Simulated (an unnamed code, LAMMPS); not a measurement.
**Glassy NaFeSi2O6 (120 atoms) in motion**

Aim: follow glassy NaFeSi2O6 (120 atoms) for a short time with forces from DFT, then look at structure and electrons in the last frame.

Method: Kohn-Sham DFT, PBE, PAW (set soft_2), plane waves, in the unnamed code.

**Experiments to compare with.** Gaussian fit of the first maximum of the total correlation function from room-temperature neutron diffraction (“Nature and distribution of iron sites in a sodium silicate glass   investigated by neutron diffraction and EPSR simulation”, 2008, arxiv:0805.1850): nearest Si–O distance 1.63 Å; number of O about Si 3.9; nearest Fe–O distance 1.89 Å (by neutron diffraction, T(r) peak position); nearest O–O distance 2.66 Å (by neutron diffraction, T(r) peak position); number of O about Fe 4.3 (by neutron diffraction with Fe isotope substitution, Gaussian fit).

Report form: the programs' logs are mostly left out.

## (1) The starting structure

The cell holds 120 atoms: 12 Fe, 12 Na, 72 O and 24 Si. Cell: a = 11.856 Å, b = 11.856 Å, c = 11.856 Å, α = 90.0°, β = 90.0°, γ = 90.0°. 120 atoms (12 Fe, 12 Na, 72 O, 24 Si) placed at random at 2.76 g/cm³, melted at 4500 K for 20 ps at fixed volume with the Morse and Coulomb pair potential with partial charges (Pedone, Malavasi, Menziani, Cormack and Segre, J. Phys. Chem. B 110, 11780 (2006)). Quenched from 4500 K to 300 K at 10 K/ps and fixed volume, held 5 ps.

What the set-up can't give: The quench rate of 10 K/ps is many orders above laboratory rates, so the cell is likely richer in defects and strain than a real sample. The network of bonds at the start is that of the classical potential that made the cell, and needn't be the one that DFT or experiment would give. Without a Hubbard term or exact exchange, open shells on Fe are likely too delocalised. Sampling is at Γ alone, for a cell whose shortest periodic width is 12 Å.

## (2) The classical run that made the cell

A classical potential makes the cell.

This step: classical MD, Morse and Coulomb pair potential with partial charges (Pedone, Malavasi, Menziani, Cormack and Segre, J. Phys. Chem. B 110, 11780 (2006)) (LAMMPS 22 Jul 2025 - Update 4).

The input, in.lmp:

```
# melt-quench of Fe12Na12O72Si24
units metal
atom_style charge
boundary p p p
region box block 0 11.8563 0 11.8563 0 11.8563
create_box 4 box
mass 1 55.8450   # Fe
mass 2 22.9898   # Na
mass 3 15.9990   # O
mass 4 28.0850   # Si
create_atoms 1 random 12 40881 NULL overlap 1.5 maxtry 2000
create_atoms 2 random 12 40888 NULL overlap 1.5 maxtry 2000
create_atoms 3 random 72 40895 NULL overlap 1.5 maxtry 2000
create_atoms 4 random 24 40902 NULL overlap 1.5 maxtry 2000
pair_style hybrid/overlay pedone 5.5 coul/long 8.0
pair_coeff * * coul/long
pair_coeff 1 3 pedone 0.418981 1.620376 2.382183 2   # Fe-O
pair_coeff 2 3 pedone 0.023363 1.763867 3.006315 5   # Na-O
pair_coeff 3 3 pedone 0.042395 1.379316 3.618701 22   # O-O
pair_coeff 3 4 pedone 0.340554 2.006700 2.100000 1   # Si-O
set type 1 charge 1.8
set type 2 charge 0.6
set type 3 charge -1.2
set type 4 charge 2.4
kspace_style pppm 1.0e-4
neigh_modify delay 0 every 1 check yes
thermo_style custom step time temp pe press density
thermo_modify norm yes
timestep 0.002
thermo 100
min_style cg
minimize 1e-4 1e-4 200 2000
reset_timestep 0
velocity all create 4500 40882 mom yes dist gaussian
# [... 11 lines left out ...]
fix md all nvt temp 4500 300 0.2
run 210000 post no
unfix md
thermo 1250
fix md all nvt temp 300 300 0.2
run 2500 post no
unfix md
write_dump all custom glass.dump id type xs ys zs modify sort id
```

The run is started by

```bash
$ lmp -in in.lmp -log none -nocite
```

## (3) Single point at the start

The forces at the start show how far the geometry lies from a minimum of this functional.

The input, input.yaml:

```yaml
crystal:
  lattice:
    - [11.8563, 0.0, 0.0]
    - [0.0, 11.8563, 0.0]
    - [0.0, 0.0, 11.8563]
  atoms:
    - { symbol: Fe, position: [0.14913, 0.53871, 0.8977], spin: 5.0 }
    - { symbol: Fe, position: [0.43536, 0.61658, 0.95403], spin: 5.0 }
    - { symbol: Fe, position: [0.82219, 0.42832, 0.42464], spin: -5.0 }
    - { symbol: Fe, position: [0.02793, 0.58675, 0.34511], spin: 5.0 }
    - { symbol: Fe, position: [0.17244, 0.16245, 0.24958], spin: 5.0 }
    - { symbol: Fe, position: [0.60702, 0.85709, 0.37864], spin: -5.0 }
    - { symbol: Fe, position: [0.08959, 0.26808, 0.48592], spin: -5.0 }
    - { symbol: Fe, position: [0.9721, 0.44727, 0.63961], spin: -5.0 }
    - { symbol: Fe, position: [0.159, 0.69574, 0.08159], spin: -5.0 }
    - { symbol: Fe, position: [0.86587, 0.35355, 0.8747], spin: 5.0 }
    - { symbol: Fe, position: [0.49475, 0.17719, 0.7002], spin: 5.0 }
    - { symbol: Fe, position: [0.82793, 0.8709, 0.03806], spin: -5.0 }
    - { symbol: Na, position: [0.40578, 0.34944, 0.14096] }
    - { symbol: Na, position: [0.09062, 0.22643, 0.00371] }
    - { symbol: Na, position: [0.30904, 0.8206, 0.86532] }
    - { symbol: Na, position: [0.70788, 0.00807, 0.74827] }
    - { symbol: Na, position: [0.73581, 0.51268, 0.05985] }
    - { symbol: Na, position: [0.64536, 0.10746, 0.46494] }
    - { symbol: Na, position: [0.74161, 0.00605, 0.24488] }
    - { symbol: Na, position: [0.64799, 0.76124, 0.85909] }
    - { symbol: Na, position: [0.60452, 0.31619, 0.3482] }
    - { symbol: Na, position: [0.43332, 0.15998, 0.9768] }
    - { symbol: Na, position: [0.74051, 0.18203, 0.02259] }
    - { symbol: Na, position: [0.3666, 0.42391, 0.70233] }
    - { symbol: O, position: [0.18034, 0.76925, 0.62606] }
    - { symbol: O, position: [0.22682, 0.94326, 0.49712] }
    - { symbol: O, position: [0.36437, 0.87645, 0.64995] }
    - { symbol: O, position: [0.53871, 0.01525, 0.31972] }
    - { symbol: O, position: [0.38669, 0.63598, 0.38449] }
    - { symbol: O, position: [0.50628, 0.76685, 0.23594] }
    - { symbol: O, position: [0.6504, 0.22087, 0.67889] }
    - { symbol: O, position: [0.97841, 0.39608, 0.4769] }
    - { symbol: O, position: [0.429, 0.15535, 0.16623] }
    - { symbol: O, position: [0.0271, 0.02104, 0.95226] }
    - { symbol: O, position: [0.52319, 0.47451, 0.96146] }
    - { symbol: O, position: [0.49171, 0.28433, 0.84422] }
    - { symbol: O, position: [0.86753, 0.51507, 0.91658] }
    - { symbol: O, position: [0.9306, 0.87944, 0.16405] }
    - { symbol: O, position: [0.30667, 0.67078, 0.17994] }
    - { symbol: O, position: [0.03613, 0.65524, 0.93195] }
    - { symbol: O, position: [0.8505, 0.14742, 0.17053] }
    - { symbol: O, position: [0.37166, 0.08833, 0.77317] }
    - { symbol: O, position: [0.02825, 0.20336, 0.30847] }
    - { symbol: O, position: [0.18758, 0.20018, 0.80601] }
    - { symbol: O, position: [0.93919, 0.04846, 0.74562] }
    - { symbol: O, position: [0.68106, 0.64187, 0.18232] }
    - { symbol: O, position: [0.89806, 0.19162, 0.9019] }
    - { symbol: O, position: [0.57458, 0.88057, 0.72738] }
    - { symbol: O, position: [0.49067, 0.6326, 0.78929] }
    - { symbol: O, position: [0.06476, 0.71211, 0.22329] }
    - { symbol: O, position: [0.87281, 0.66848, 0.75984] }
    - { symbol: O, position: [0.15708, 0.07122, 0.11741] }
    - { symbol: O, position: [0.85356, 0.33963, 0.69939] }
    - { symbol: O, position: [0.92652, 0.82008, 0.36535] }
    - { symbol: O, position: [0.31803, 0.83905, 0.32592] }
    - { symbol: O, position: [0.11174, 0.92065, 0.3071] }
    - { symbol: O, position: [0.36974, 0.41622, 0.44614] }
    - { symbol: O, position: [0.85289, 0.54396, 0.58298] }
    - { symbol: O, position: [0.58357, 0.45513, 0.75267] }
    - { symbol: O, position: [0.30775, 0.04916, 0.31461] }
    - { symbol: O, position: [0.07879, 0.57087, 0.694] }
    - { symbol: O, position: [0.2357, 0.42754, 0.81842] }
    - { symbol: O, position: [0.2818, 0.64428, 0.94749] }
    - { symbol: O, position: [0.11982, 0.34704, 0.64543] }
    - { symbol: O, position: [0.82878, 0.72316, 0.96509] }
    - { symbol: O, position: [0.81032, 0.98216, 0.92538] }
    - { symbol: O, position: [0.23383, 0.00956, 0.92491] }
    - { symbol: O, position: [0.83484, 0.32648, 0.29886] }
    - { symbol: O, position: [0.08002, 0.62937, 0.48373] }
    - { symbol: O, position: [0.09552, 0.471, 0.26607] }
    - { symbol: O, position: [0.48452, 0.5552, 0.57665] }
    - { symbol: O, position: [0.74499, 0.93324, 0.42683] }
    - { symbol: O, position: [0.16065, 0.8511, 0.0491] }
    - { symbol: O, position: [0.68637, 0.85614, 0.12045] }
    - { symbol: O, position: [0.20452, 0.30958, 0.17216] }
    - { symbol: O, position: [0.13149, 0.48925, 0.05367] }
    - { symbol: O, position: [0.67133, 0.50583, 0.36065] }
    - { symbol: O, position: [0.70057, 0.34509, 0.90806] }
    [... 36 atom lines left out ...]
    - { symbol: Si, position: [0.72429, 0.61114, 0.31103] }
    - { symbol: Si, position: [0.14925, 0.63475, 0.60139] }
    - { symbol: Si, position: [0.91854, 0.24599, 0.23299] }
    - { symbol: Si, position: [0.9227, 0.06345, 0.87628] }
    - { symbol: Si, position: [0.36112, 0.2798, 0.46475] }
    - { symbol: Si, position: [0.49471, 0.90501, 0.62667] }
magnetization:
  spin_polarized: true
kpoints:
  mp_grid: { grid: [1, 1, 1] }
hamiltonian:
  xc: pbe
scf:
  occupations: { method: fermi_dirac, width: 0.05 }
  lower_state_search: "off"
output:
  forces: true
```

The run is started by

```bash
$ dft run input.yaml --threads 16 --pin off --max-ram 31232MiB --backend cpu --events-out ev --progress --plain --runs-dir out
```

The job ended after 35 s (16 threads of Arm Neoverse V2, shared host; peak memory 4.6 GiB).

The run gave:

- free energy: -127791.1986 eV
- free energy per atom: -1064.9267 eV/atom
- SCF cycles: 27
- r.m.s. force component: 1.234 eV/Å
- longest force: 5.957 eV/Å
- Fermi energy: 4.573 eV
- total moment: -0.03097 μB
- absolute moment: 57.49 μB

The r.m.s. force component of 1.2 eV/Å sets the starting point.

Length of the force by element:

```csv
element,coordination,atoms,mean length of the force (eV/Å),spread,least,most
Fe,all,12,1.31,0.490,0.581,2.12
Na,all,12,0.597,0.254,0.221,1.14
O,all,72,1.85,1.22,0.348,5.96
Si,all,24,2.42,1.01,1.17,5.67
```

## (4) Dynamics at 600 K

A Nosé–Hoover thermostat steers the temperature while disturbing the dynamics little. The time step is 1.0 fs.

input.yaml: that of step 3 with these lines changed.

```diff
@@ -18 +18,8 @@
   forces: true
+md:
+  timestep: 1.0
+  n_steps: 160
+  ensemble: nvt_nose_hoover
+  temperature: 600
+  initial_velocities: maxwell_boltzmann
+  seed: 9563
```

Run time: 50 min. Hardware: 16 threads; peak memory 4.9 GiB; 13 h of CPU time.

The program notes that it switched symmetry off.

The trajectory, sampled:

```csv
time (fs),T (K),potential (meV/atom),conserved (meV/atom)
0.0,600,0.0,0.00
11.0,636,-4.7,-0.07
21.0,495,13.4,0.00
32.0,562,5.0,-0.04
43.0,594,1.2,-0.06
53.0,540,8.4,0.01
64.0,622,-1.5,-0.05
75.0,610,0.6,-0.05
85.0,595,3.1,-0.01
96.0,642,-2.3,-0.04
107.0,584,5.9,-0.01
117.0,614,2.6,-0.04
128.0,592,6.2,-0.03
139.0,556,11.7,0.00
149.0,638,2.3,-0.04
160.0,647,2.7,0.00
```

Mean square displacement from the first frame to the last: Fe 0.15 Å², Na 0.46 Å², O 0.17 Å², Si 0.079 Å².

The mean square displacement by time lag:

```csv
time lag (fs),Fe (Å²),Na (Å²),O (Å²),Si (Å²)
1.0,2.9e-5,5.9e-5,9.2e-5,5.2e-5
7.0,0.00140,0.00287,0.00426,0.00242
10.0,0.00282,0.00582,0.00825,0.00467
17.0,0.00775,0.0164,0.0199,0.0110
24.0,0.0145,0.0317,0.0318,0.0166
30.0,0.0214,0.0480,0.0412,0.0201
33.0,0.0251,0.0570,0.0459,0.0215
40.0,0.0343,0.0801,0.0571,0.0247
47.0,0.0442,0.105,0.0682,0.0283
50.0,0.0486,0.116,0.0725,0.0299
56.0,0.0577,0.139,0.0797,0.0329
63.0,0.0688,0.166,0.0860,0.0360
70.0,0.0799,0.193,0.0918,0.0389
73.0,0.0847,0.205,0.0946,0.0403
80.0,0.0953,0.232,0.102,0.0440
```

Over the second half of 160 fs the temperature averages 605 K with swings of 27 K r.m.s. The conserved energy stays within 0.10 meV/atom, peak to peak. From first frame to last Na has the largest mean square displacement, 0.46 Å² at the end; the farthest move is 1.09 Å. The run spans 0.16 ps, too short for its means to be equilibrium values.

## (5) Distances and neighbours late in the run

The g(r) is a mean over the second half.

Density 2.76 g/cm³, 13.89 Å³ an atom.

Mean of 15 frames. Pair distribution functions g(r), in bins of 0.2 Å:

```csv
r (Å),total,O-O,O-Si,O-Fe,O-Na,Si-Si,Si-Fe
1.50,0.56,0.00,2.37,0.00,0.00,0.00,0.00
1.70,2.78,0.00,11.13,0.94,0.00,0.00,0.00
1.90,0.81,0.00,0.05,6.67,0.00,0.00,0.00
2.10,0.33,0.00,0.00,2.08,0.66,0.00,0.00
2.30,0.38,0.03,0.00,0.66,2.46,0.00,0.00
2.50,0.75,1.29,0.00,0.39,2.02,0.00,0.00
2.70,1.56,3.66,0.02,0.36,1.40,0.00,0.26
2.90,0.93,1.67,0.08,0.16,0.95,0.80,0.81
3.10,0.97,0.99,0.16,0.36,0.90,3.36,3.10
3.30,0.95,0.84,0.43,0.71,0.65,1.90,3.15
3.50,0.86,0.69,0.98,0.62,0.49,0.02,2.54
3.70,0.91,0.71,1.32,0.94,0.70,0.11,0.83
3.90,1.00,0.69,1.67,1.22,0.87,0.38,0.32
4.10,1.11,0.70,1.81,1.57,0.91,0.82,0.50
4.30,1.19,0.83,1.78,1.63,1.08,0.80,1.02
4.50,1.08,0.89,1.21,1.67,1.41,0.67,1.03
4.70,1.03,1.05,0.86,0.95,1.52,1.59,1.01
4.90,0.99,1.23,0.66,0.77,1.16,1.77,0.62
5.10,1.06,1.40,0.71,0.84,0.86,1.94,0.83
5.30,1.06,1.44,0.92,0.68,0.73,1.31,1.14
5.50,0.94,1.08,0.85,0.80,0.70,1.10,1.34
5.70,0.87,0.87,0.76,0.92,0.72,1.09,1.08
```

[end of part 1 of 2]

[Logs are printed without paths, hosts, clocks, repeated set-up lines and the standing remarks that a program may print on its own settings, such as how far it seeks lower states.]

[Hosts, paths, dates, database ids (printed as entryN), source tags and the programs' standing remarks are cut or masked in the printed files.]
